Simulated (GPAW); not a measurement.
**Optical spectrum of MgH2O2, level by level**

Aim: to see which settings the spectrum of MgH2O2 depends on, and what each costs.

Calculated with GPAW 26.7.0; DFT, RPBE, plane-wave PAW (GPAW data sets), scalar-relativistic, RPA, optical limit.

## (1) The starting structure

It takes space group C2/m (No. 12, monoclinic). Conventional cell: a = 5.452 Å, b = 3.148 Å, c = 4.779 Å, α = 90.00°, β = 90.00°, γ = 90.00°. Nearest to Mg lie 6 O at 2.10 Å. Nearest to O lie 1 H at 0.96 Å and 3 Mg at 2.10 Å. Nearest to H lie 1 O at 0.96 Å. Farther neighbours and most contacts between anions are not listed.

Structure file:

```cif
data_structure
_symmetry_space_group_name_H-M 'C2/m'
_symmetry_Int_Tables_number 12
_cell_length_a 5.4525
_cell_length_b 3.1480
_cell_length_c 4.7790
_cell_angle_alpha 90.000
_cell_angle_beta 90.000
_cell_angle_gamma 90.000
_cell_volume 82.03
loop_
_atom_site_label
_atom_site_type_symbol
_atom_site_symmetry_multiplicity
_atom_site_Wyckoff_symbol
_atom_site_fract_x
_atom_site_fract_y
_atom_site_fract_z
_atom_site_occupancy
Mg1 Mg 2 a 0.00000 0.00000 0.00000 1
O1 O 4 i 0.16670 0.50000 0.21870 1
H1 H 4 i 0.13840 0.50000 0.41610 1
```

## (2) Ground state

The self-consistent density comes first; it also tells whether there is a gap, which decides the occupations and the need for a Drude term.

This step: DFT, RPBE, plane-wave PAW (GPAW data sets), scalar-relativistic, ground state (GPAW 26.7.0).

File gs.py:

```python
from ase import Atoms
from ase.dft.bandgap import bandgap
from gpaw import GPAW, PW, FermiDirac

atoms = Atoms(['Mg', 'O', 'O', 'H', 'H'],
              cell=[[2.726247971100, -1.574000000000, 0.000000000000],
                    [2.726247971100, 1.574000000000, 0.000000000000],
                    [0.000000000000, 0.000000000000, 4.779000000000]],
              scaled_positions=[[0.000000000000, 0.000000000000, 0.000000000000],
                                [0.666700000000, 0.666700000000, 0.218700000000],
                                [0.333300000000, 0.333300000000, 0.781300000000],
                                [0.638400000000, 0.638400000000, 0.416100000000],
                                [0.361600000000, 0.361600000000, 0.583900000000]],
              pbc=[True, True, True])
atoms.calc = GPAW(mode=PW(400), xc='RPBE', kpts={'size': (8, 8, 5), 'gamma': True},
                  occupations=FermiDirac(0.05), maxiter=150, txt='gs.txt')
print('energy (eV)', atoms.get_potential_energy())
print('Fermi level (eV)', atoms.calc.get_fermi_level())
print('valence electrons', atoms.calc.get_number_of_electrons())
print('gap (eV)', bandgap(atoms.calc, output=None)[0])
print('direct gap (eV)', bandgap(atoms.calc, direct=True, output=None)[0])
atoms.calc.write('gs.gpw')
```

Command:

```
> OMP_NUM_THREADS=1 python gs.py
```

Numbers of over 12 decimals in the logs are rounded to 6 here.

Log:

```text
__  _  _
 | _ |_)|_||  |
 |__||  | ||/\| - 26.7.0

Versions:
  Python: 3.12.14
  ASE:    3.29.0
  Numpy:  2.5.5
  Scipy:  1.18.1
  Libxc:  7.0.0

Input parameters:
  mode=PW(ecut=400.0),
  kpts=MonkhorstPack(size=(8, 8, 5), gamma=True),
  maxiter=150,
  occupations=Occupations(name='fermi-dirac', width=0.05, fixmagmom=False),
  xc=XC(name='RPBE')

Diagonalizing LCAO Hamiltonian
Converting LCAO to pw mode

           O
[...]
|          4 |       -17.061 |     2.000 |
|          5 |       -15.965 |     2.000 |
[...]
|         16 |        18.784 |     0.000 |
|         17 |        18.856 |     0.000 |

Gap: 4.429 eV
Transition (v -> c):
  (s=0, k=0, n=11, [0.00, 0.00, 0.00]) -> (s=0, k=0, n=12, [0.00, 0.00, 0.00])
No difference between direct/indirect transitions

--- standard output ---
energy (eV) -22.325892
Fermi level (eV) 2.553284
valence electrons 24.0
gap (eV) 4.429258
direct gap (eV) 4.429258
[key lines of the parts left out:]
Converged in 10 steps
Free energy:     -22.325892
dipole moment: (-7.775420, -0.000000, -6.814995)  # |e|*Ang
```

The job ended after 18 s (1 thread of Arm Neoverse V2, shared host; peak memory 0.18 GiB).

Read-outs, printed or worked out from the files:

```
energy                 : -22.33 eV
Fermi energy           : 2.553 eV
gap on the k-mesh      : 4.429 eV
direct gap on the mesh : 4.429 eV
electrons              : 24
```

There is a gap, 4.43 eV on this mesh (points off the mesh can give less), so no carriers' term is needed.

## (3) Bands for the response

At the fixed density, many empty bands are solved on the mesh of the response, since the spectrum sums over them.

This step: DFT, RPBE, plane-wave PAW (GPAW data sets), scalar-relativistic, bands at fixed density (GPAW 26.7.0).

File nscf.py:

```python
from ase.dft.bandgap import bandgap
from gpaw import GPAW, FermiDirac

calc = GPAW('gs.gpw').fixed_density(kpts={'size': (10, 10, 6), 'gamma': True}, nbands=35, convergence={'bands': 29},
                                    occupations=FermiDirac(0.001), txt='nscf.txt')
print('gap (eV)', bandgap(calc, output=None)[0])
print('direct gap (eV)', bandgap(calc, direct=True, output=None)[0])
print('top band over the Fermi level (eV)', min(calc.get_eigenvalues(kpt=k)[28] for k in range(len(calc.get_ibz_k_points()))) - calc.get_fermi_level())
calc.write('full.gpw', mode='all')
```

Command:

```
> OMP_NUM_THREADS=1 python nscf.py
```

Log:

```text
Diagonalizing LCAO Hamiltonian
Converting LCAO to pw mode
convergence criteria:
- Maximum integral of absolute [eigenst]ate change: 4e-08 eV^2 / valence electron
maximum number of iterations: 150

SCF iterations
|iter     |      energy | eigst |  dens |
|iter:   1||             | +2.82 |       |
|iter:   2||             | +1.63 |       |
|iter:   3||             | +0.22 |       |
[...]
|iter:   9||             | -6.14 |       |
|iter:  10||             | -6.91 |       |
|iter:  11||             | -7.53c|       |
SCF steps: 11
  __  _  _
 | _ |_)|_||  |
 |__||  | ||/\| - 26.7.0

Versions:
  Python: 3.12.14
  ASE:    3.29.0
  Numpy:  2.5.5
  Scipy:  1.18.1
  Libxc:  7.0.0

Input parameters:
  mode=PW(ecut=400.0),
  convergence={'bands': 29},
  gpts=array([15, 15, 24]),
  kpts=MonkhorstPack(size=(10, 10, 6), gamma=True),
  maxiter=150,
  nbands=35,
  occupations=Occupations(name='fermi-dirac', width=0.001, fixmagmom=False),
  parallel={},
  xc=XC(name='RPBE')

--- standard output ---
gap (eV) 4.429258
direct gap (eV) 4.429258
top band over the Fermi level (eV) 25.157523
```

It took 64 s on 1 thread; peak memory 0.26 GiB.

## (4) Dielectric function, RPA

Transitions between filled and empty bands, summed over the zone, give the optical response, so mesh, band count and broadening shape it.

The induced potential is part of this response.

This step: DFT, RPBE, plane-wave PAW (GPAW data sets), scalar-relativistic, RPA, optical limit (GPAW 26.7.0).

File df.py:

```python
from gpaw.response.df import DielectricFunction

df = DielectricFunction('full.gpw', frequencies={'type': 'nonlinear', 'domega0': 0.03, 'omega2': 8},
                        ecut=50,
                        eta=0.05,
                        nbands=29,
                        txt='df.txt')
for direction in ['x', 'y', 'z']:
    df.get_dielectric_function(xc='RPA', direction=direction, filename=f'df_{direction}.csv')
```

Command:

```
> OMP_NUM_THREADS=1 python df.py
```

Log:

```text
Using integrator: PointIntegrator
NonLinearFrequencyDescriptor(from 0.000 to 104.051 eV, 544 points)
Nonperiodic BCs:  [False False False]
Using integrator: PointIntegrator
NonLinearFrequencyDescriptor(from 0.000 to 104.051 eV, 544 points)
Nonperiodic BCs:  [False False False]

Calculating chi0 body with:
    Ground state adapter containing:
    Number of spins: 1
    Number of kpoints: 600
    Number of irreducible kpoints: 172
    Number of completely occupied states: 12
    Number of partially occupied states: 12

    Linear response parametrization:
    q_c: [0.0, 0.0, 0.0]
[...]
Calculating chi0 optical extensions with:
    Ground state adapter containing:
    Number of spins: 1
    Number of kpoints: 600
    Number of irreducible kpoints: 172
    Number of completely occupied states: 12
    Number of partially occupied states: 12

    Linear response parametrization:
    Number of frequency points: 544
    Planewave cutoff: 50.0
    Number of bands: 29
    Number of planewaves: 35
    Broadening (eta): 0.05
Integrating chi0 head and wings.

Symmetries of q_c:
    Direct symmetries (Uq -> q): 4
    Indirect symmetries (TUq -> q): 0
In total 4 allowed symmetries.

172 groups of equivalent kpoints. 71.333333% reduction.

Integral kind: spectral function wings
```

Wall time 9.5 s (1 thread); peak memory 0.26 GiB.

This step gave:

* electronic dielectric constant ε∞, mean over x, y and z (by symmetry where fewer were run): 2.425

The Im ε has structure finer than the step of the table below, so its rows give means over 0.5 eV, whole bins alone (the curve runs from 0 to 15.0 eV). Peaks (eV: height): E ∥ x 6.87: 1.86, 7.91: 1.81, 10.74: 2.14, 11.56: 1.81, 12.67: 2.73, 13.60: 2.68, 14.49: 2.01; E ∥ y 5.22: 1.63, 7.91: 1.64, 9.82: 1.76, 10.66: 2.16, 12.67: 2.77, 13.60: 2.09, 14.77: 1.82; E ∥ z 8.45: 1.83, 9.48: 2.21, 10.45: 2.69, 12.10: 2.89, 12.92: 3.45, 13.60: 3.49.

Sum at mesh points, not converged in k; values under the direct gap are tails of Lorentzian lines. Im ε against photon energy; means over each step:

| photon energy (eV) | E ∥ x | E ∥ y | E ∥ z |
| --- | --- | --- | --- |
| 0.5 | 8.2e-4 | 7.7e-4 | 4.7e-4 |
| 1.0 | 0.00169 | 0.00160 | 9.4e-4 |
| 1.5 | 0.00269 | 0.00254 | 0.00145 |
| 2.0 | 0.00392 | 0.00370 | 0.00201 |
| 2.5 | 0.00558 | 0.00526 | 0.00265 |
| 3.0 | 0.00811 | 0.00763 | 0.00342 |
| 3.5 | 0.0128 | 0.0120 | 0.00439 |
| 4.0 | 0.0296 | 0.0268 | 0.00594 |
| 4.5 | 0.211 | 0.198 | 0.0122 |
| 5.0 | 0.874 | 0.812 | 0.0359 |
| 5.5 | 0.788 | 0.804 | 0.0806 |
| 6.0 | 1.18 | 1.09 | 0.0974 |
| 6.5 | 0.863 | 0.847 | 0.163 |
| 7.0 | 1.35 | 1.23 | 0.316 |
| 7.5 | 0.880 | 0.769 | 0.405 |
| 8.0 | 1.38 | 1.09 | 0.536 |
| 8.5 | 1.09 | 0.931 | 1.27 |
| 9.0 | 1.22 | 1.06 | 1.27 |
| 9.5 | 1.08 | 1.18 | 1.79 |
| 10.0 | 1.47 | 1.36 | 1.89 |
| 10.5 | 1.30 | 1.46 | 2.44 |
| 11.0 | 1.46 | 1.35 | 1.96 |
| 11.5 | 1.61 | 1.63 | 2.05 |
| 12.0 | 1.83 | 2.20 | 2.62 |
| 12.5 | 2.45 | 2.63 | 2.39 |
| 13.0 | 2.00 | 1.95 | 3.12 |
| 13.5 | 2.29 | 1.83 | 3.20 |
| 14.0 | 1.82 | 1.60 | 2.59 |
| 14.5 | 1.95 | 1.63 | 1.25 |

## (5) Fewer bands

Against step 4, at the same geometry, the band count changes.

How many empty bands does the window need?

Edit df.py of step 4 so:

```diff
@@ -5,5 +5,5 @@
                         eta=0.05,
-                        nbands=29,
+                        nbands=17,
                         txt='df.txt')
-for direction in ['x', 'y', 'z']:
+for direction in ['x']:
     df.get_dielectric_function(xc='RPA', direction=direction, filename=f'df_{direction}.csv')
```

Command:

```
> OMP_NUM_THREADS=1 python df.py
```

Log:

```text
Using integrator: PointIntegrator
NonLinearFrequencyDescriptor(from 0.000 to 89.957 eV, 531 points)
Nonperiodic BCs:  [False False False]
Using integrator: PointIntegrator
NonLinearFrequencyDescriptor(from 0.000 to 89.957 eV, 531 points)
Nonperiodic BCs:  [False False False]

Calculating chi0 body with:
    Ground state adapter containing:
    Number of spins: 1
    Number of kpoints: 600
    Number of irreducible kpoints: 172
    Number of completely occupied states: 12
    Number of partially occupied states: 12

    Linear response parametrization:
    q_c: [0.0, 0.0, 0.0]
[...]
Calculating chi0 optical extensions with:
    Ground state adapter containing:
    Number of spins: 1
    Number of kpoints: 600
    Number of irreducible kpoints: 172
    Number of completely occupied states: 12
    Number of partially occupied states: 12

    Linear response parametrization:
    Number of frequency points: 531
    Planewave cutoff: 50.0
    Number of bands: 17
    Number of planewaves: 35
    Broadening (eta): 0.05
Integrating chi0 head and wings.

Symmetries of q_c:
    Direct symmetries (Uq -> q): 4
    Indirect symmetries (TUq -> q): 0
In total 4 allowed symmetries.

172 groups of equivalent kpoints. 71.333333% reduction.

Integral kind: spectral function wings
```

The job ended after 5.5 s (1 thread; peak memory 0.26 GiB).

Read-outs, printed or worked out from the files:

| Property | Result |
| --- | --- |
| electronic dielectric constant ε∞ along x | 2.188 |

The runs together. Table of Im ε by photon energy; read off at these points:

| photon energy (eV) | base run | fewer bands |
| --- | --- | --- |
| 0.00 | 0 | 0 |
| 0.50 | 8.2e-4 | 7.9e-4 |
| 1.00 | 0.00169 | 0.00163 |
| 1.50 | 0.00268 | 0.00260 |
| 2.00 | 0.00390 | 0.00380 |
| 2.50 | 0.00555 | 0.00540 |
| 3.00 | 0.00803 | 0.00784 |
| 3.50 | 0.0126 | 0.0123 |
| 4.00 | 0.0257 | 0.0252 |
| 4.50 | 0.233 | 0.229 |
| 5.00 | 0.396 | 0.390 |
| 5.50 | 0.750 | 0.736 |
| 6.00 | 1.08 | 1.07 |
| 6.50 | 0.736 | 0.729 |
| 6.87 | 1.83 | 1.81 |
| 7.00 | 1.38 | 1.37 |
| 7.50 | 0.933 | 0.929 |
| 7.91 | 1.80 | 1.79 |
| 8.00 | 1.44 | 1.43 |
| 8.50 | 1.11 | 1.11 |
| 9.00 | 1.42 | - |
| 9.50 | 1.11 | - |
| 10.00 | 1.55 | - |
| 10.50 | 0.968 | - |
| 10.74 | 2.14 | - |
| 11.00 | 1.31 | - |
| 11.50 | 1.72 | - |
| 12.00 | 1.92 | - |
| 12.50 | 2.35 | - |
| 12.67 | 2.72 | - |
| 13.00 | 1.95 | - |
| 13.50 | 2.41 | - |
| 13.60 | 2.68 | - |
| 14.00 | 1.71 | - |
| 14.50 | 2.00 | - |

ε∞ along x goes from 2.45 to 2.19, at about the same cost with the bands' step included (this step alone took 5.5 s, against 9.5 s). The two runs hold different numbers of directions, so their times don't compare closely.

## (6) Bootstrap kernel with scissors of 0.5 eV

The bootstrap kernel takes its long-range strength from the dielectric function itself, with no typed parameter.

This step: DFT, RPBE, plane-wave PAW (GPAW data sets), scalar-relativistic, linear-response TDDFT with the bootstrap kernel, optical limit (GPAW 26.7.0).

File df.py:

```python
from gpaw.response.df import DielectricFunction

df = DielectricFunction('full.gpw', frequencies={'type': 'nonlinear', 'domega0': 0.03, 'omega2': 8},
                        ecut=50,
                        eta=0.05,
                        nbands=29,
                        eshift=0.5,
                        txt='df.txt')
for direction in ['x']:
    df.get_dielectric_function(xc='Bootstrap', direction=direction, filename=f'df_{direction}.csv')
```

Command:

```
> OMP_NUM_THREADS=1 python df.py
```

Log:

```text
Using integrator: PointIntegrator
NonLinearFrequencyDescriptor(from 0.000 to 104.051 eV, 544 points)
Nonperiodic BCs:  [False False False]
Using integrator: PointIntegrator
NonLinearFrequencyDescriptor(from 0.000 to 104.051 eV, 544 points)
Nonperiodic BCs:  [False False False]

Calculating chi0 body with:
    Ground state adapter containing:
    Number of spins: 1
    Number of kpoints: 600
    Number of irreducible kpoints: 172
    Number of completely occupied states: 12
    Number of partially occupied states: 12

    Linear response parametrization:
    q_c: [0.0, 0.0, 0.0]
[...]
Calculating chi0 optical extensions with:
    Ground state adapter containing:
    Number of spins: 1
    Number of kpoints: 600
    Number of irreducible kpoints: 172
    Number of completely occupied states: 12
    Number of partially occupied states: 12

    Linear response parametrization:
    Number of frequency points: 544
    Planewave cutoff: 50.0
    Number of bands: 29
    Number of planewaves: 35
    Broadening (eta): 0.05
Integrating chi0 head and wings.

Symmetries of q_c:
    Direct symmetries (Uq -> q): 4
    Indirect symmetries (TUq -> q): 0
In total 4 allowed symmetries.

172 groups of equivalent kpoints. 71.333333% reduction.

Integral kind: spectral function wings
```

It took 9.4 s on 1 thread; peak memory 0.26 GiB.

Numbers from this step:

| Property | Result |
| --- | --- |
| electronic dielectric constant ε∞ along x | 3.043 |

The Im ε has structure finer than the step of the table below, so its rows give means over 0.5 eV, whole bins alone (the curve runs from 0 to 15.0 eV). Peaks (eV: height): base run 6.87: 1.86, 7.91: 1.81, 10.74: 2.14, 11.56: 1.81, 12.67: 2.73, 13.60: 2.68, 14.49: 2.01; bootstrap kernel with scissors of 0.5 eV 5.32: 4.89, 5.66: 5.19, 6.33: 3.97, 7.21: 3.89, 8.33: 3.67, 10.31: 3.33, 11.18: 3.89.

The runs together. Im ε against photon energy; means over each step:

| photon energy (eV) | base run | bootstrap kernel with scissors of 0.5 eV |
| --- | --- | --- |
| 0.5 | 8.2e-4 | 0.00142 |
| 1.0 | 0.00169 | 0.00295 |
| 1.5 | 0.00269 | 0.00468 |
| 2.0 | 0.00392 | 0.00681 |
| 2.5 | 0.00558 | 0.00963 |
| 3.0 | 0.00811 | 0.0137 |
| 3.5 | 0.0128 | 0.0205 |
| 4.0 | 0.0296 | 0.0344 |
| 4.5 | 0.211 | 0.0923 |
| 5.0 | 0.874 | 0.842 |
| 5.5 | 0.788 | 2.95 |
| 6.0 | 1.18 | 2.05 |
| 6.5 | 0.863 | 2.68 |
| 7.0 | 1.35 | 2.39 |
| 7.5 | 0.880 | 2.32 |
| 8.0 | 1.38 | 1.86 |
| 8.5 | 1.09 | 2.45 |
| 9.0 | 1.22 | 2.20 |
| 9.5 | 1.08 | 2.01 |
| 10.0 | 1.47 | 2.21 |
| 10.5 | 1.30 | 2.41 |
| 11.0 | 1.46 | 2.61 |
| 11.5 | 1.61 | 2.16 |
| 12.0 | 1.83 | 2.82 |
| 12.5 | 2.45 | 3.04 |
| 13.0 | 2.00 | 2.85 |
| 13.5 | 2.29 | 2.03 |
| 14.0 | 1.82 | 2.11 |
| 14.5 | 1.95 | 1.65 |

ε∞ along x goes from 2.45 to 3.04, at about the same cost with the bands' step included (this step alone took 9.4 s, against 9.5 s). Kernel and scissors change together here, so their effects are mixed. The two runs hold different numbers of directions, so their times don't compare closely.

## (7) A changed input

In this try the input is made faulty on purpose, to show what that does.

This step: DFT, RPBE, plane-wave PAW (GPAW data sets), scalar-relativistic, RPA, optical limit (GPAW 26.7.0).

File df.py:

```python
from gpaw.response.df import DielectricFunction

df = DielectricFunction('full.gpw', frequencies={'type': 'nonlinear', 'domega0': 0.03, 'omega2': 8},
                        ecut=50,
                        eta=0.05,
                        nbands=13,
                        txt='df.txt')
for direction in ['x']:
    df.get_dielectric_function(xc='RPA', direction=direction, filename=f'df_{direction}.csv')
```

Command:

```
> OMP_NUM_THREADS=1 python df.py
```

Log:

```text
Using integrator: PointIntegrator
NonLinearFrequencyDescriptor(from 0.000 to 81.948 eV, 522 points)
Nonperiodic BCs:  [False False False]
Using integrator: PointIntegrator
NonLinearFrequencyDescriptor(from 0.000 to 81.948 eV, 522 points)
Nonperiodic BCs:  [False False False]

Calculating chi0 body with:
    Ground state adapter containing:
    Number of spins: 1
    Number of kpoints: 600
    Number of irreducible kpoints: 172
    Number of completely occupied states: 12
    Number of partially occupied states: 12

    Linear response parametrization:
    q_c: [0.0, 0.0, 0.0]
    Number of frequency points: 522
    Planewave cutoff: 50.0
    Number of bands: 13
    Number of planewaves: 35
    Broadening (eta): 0.05

Integrating chi0 body.

Symmetries of q_c:
    Direct symmetries (Uq -> q): 4
    Indirect symmetries (TUq -> q): 0
In total 4 allowed symmetries.

172 groups of equivalent kpoints. 71.333333% reduction.

Integral kind: spectral function

Calculating chi0 optical extensions with:
    Ground state adapter containing:
    Number of spins: 1
    Number of kpoints: 600
    Number of irreducible kpoints: 172
    Number of completely occupied states: 12
    Number of partially occupied states: 12

    Linear response parametrization:
    Number of frequency points: 522
    Planewave cutoff: 50.0
    Number of bands: 13
    Number of planewaves: 35
    Broadening (eta): 0.05
Integrating chi0 head and wings.

Symmetries of q_c:
    Direct symmetries (Uq -> q): 4
    Indirect symmetries (TUq -> q): 0
In total 4 allowed symmetries.

172 groups of equivalent kpoints. 71.333333% reduction.

Integral kind: spectral function wings
```

The job ended after 4 s (1 thread; peak memory 0.26 GiB).

The run finished. A setting was moved off its sound value on purpose, so it serves as a test and not as the result.

The fault put into the input: too few bands in the response.

The base run's input doesn't have this fault.

ε∞ along x goes from 2.45 to 1.51, at about the same cost with the bands' step included (this step alone took 4 s, against 9.5 s).

(Part 1 of 2 ends here.)

[Machine, clock and banner lines and Python warnings are left out of the logs.]

[Logs are printed without paths, hosts, clocks, repeated set-up lines and the standing remarks that a program may print on its own settings, such as how far it seeks lower states.]

[Hosts, paths, dates, database ids (printed as entryN), source tags and the programs' standing remarks are cut or masked in the printed files.]
